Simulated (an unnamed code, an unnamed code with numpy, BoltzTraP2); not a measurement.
## GaP: Seebeck coefficient, 300 K against p-type doping, fitted and tested on a withheld row

System: GaP, 1 Ga and 1 P in the cell, space group F-43m. Cell as run: a = 3.812, b = 3.812, c = 3.812 Å, angles 60.0, 60.0, 60.0°, 2 atoms. From the study “Carriers in GaP”.

Method: DFT LDA, scalar-relativistic, plane waves, PAW (unnamed code). Settings shared by all rows: cutoff 420 eV. The valence top is 3-fold degenerate, so holes have several branches whose masses depend on direction. Spin–orbit coupling, left out here, would split a branch off, which lowers the hole density of states and the p-type Seebeck coefficient. The order of the valleys is fragile: by their volume potentials in LDA the L valley drops below the Γ–X at 0.86 valley at a volume change of about +4.5 %. Semilocal functionals usually give gaps that are too small, and light masses that are too light along with them. Spin–orbit coupling is left out, which can shift and split bands of the heavier elements.

Boltzmann transport in rigid bands with a constant relaxation time, without phonon drag. Mean of the diagonal.

Results; the value marked ? is withheld:

| p-type doping (cm⁻³) | Seebeck coefficient, 300 K (μV/K) |
| --- | --- |
| 1.000e17 | 743.1 |
| 1.000e18 | 544.8 |
| 3.000e18 | 450.5 |
| 1.000e19 | 347.8 |
| 3.000e19 | ? |
| 1.000e20 | 158.4 |
| 3.000e20 | 82.8 |
| 1.000e21 | 41.1 |

Fit the rows given and predict the Seebeck coefficient, 300 K at p-type doping = 3.000e19 cm⁻³.

**Law.** For a non-degenerate semiconductor the Seebeck coefficient moves by (k/e) ln 10 = 198 μV/K for each decade of carriers, a straight line in log10 n. Only rows with |S| over 200 μV/K (a picked bound, near the onset of degeneracy) and past any maximum of |S| are used. In symbols, S = c0 + c1 log10 n, with Seebeck coefficient, 300 K in μV/K.

**Fit.** Least squares on 4 rows: the means are 18.1193 for log10 n and 521.55 for the value; the sums about the means are Sxx = 2.17065 and Sxy = -429.191. So c1 = Sxy/Sxx = -197.725 and c0 = 521.55 − c1 × 18.1193 = 4104.18.

| p-type doping (cm⁻³) | log10 n | computed | fit | computed − fit |
| --- | --- | --- | --- | --- |
| 1.000e17 | 17 | 743.1 | 742.86 | 0.24 |
| 1.000e18 | 18 | 544.8 | 545.13 | -0.33 |
| 3.000e18 | 18.477 | 450.5 | 450.82 | -0.32 |
| 1.000e19 | 19 | 347.8 | 347.41 | 0.39 |

The slope is -198 μV/K a decade, 100 % of the non-degenerate 198.

**Prediction.** At p-type doping = 3.000e19 cm⁻³, log10 n = 19.477, so the law predicts 253.09 μV/K. The computed value is 255.7 μV/K, 2.61 above the prediction (1.0 % of it). The row lies beyond the fitted rows, so this is an extrapolation. The miss is 8 times the rms residual of the fit, 0.33.

Measured cost of this study's runs, whether or not they are used above (unnamed code, LDA, GaP, 2 atoms, cutoff 420 eV), all on 2 threads of Arm Neoverse N1, shared host:

| run | k-mesh | dense mesh | runs | wall time |
| --- | --- | --- | --- | --- |
| SCF | 6×6×6 | – | 1 | 1.1 s |
| cell relaxation | 8×8×8 | – | 2 | 3.9 to 9.5 s each |
| SCF, dense-mesh levels and bands, from a saved state | 8×8×8 | 22×22×22 | 1 | 15 s |
| SCF and states at listed k-points, from a saved state | 8×8×8 | – | 3 | 2.8 to 9.9 s each |

[Hosts, paths, dates, database ids (printed as entryN), source tags and the programs' standing remarks are cut or masked in the printed files.]
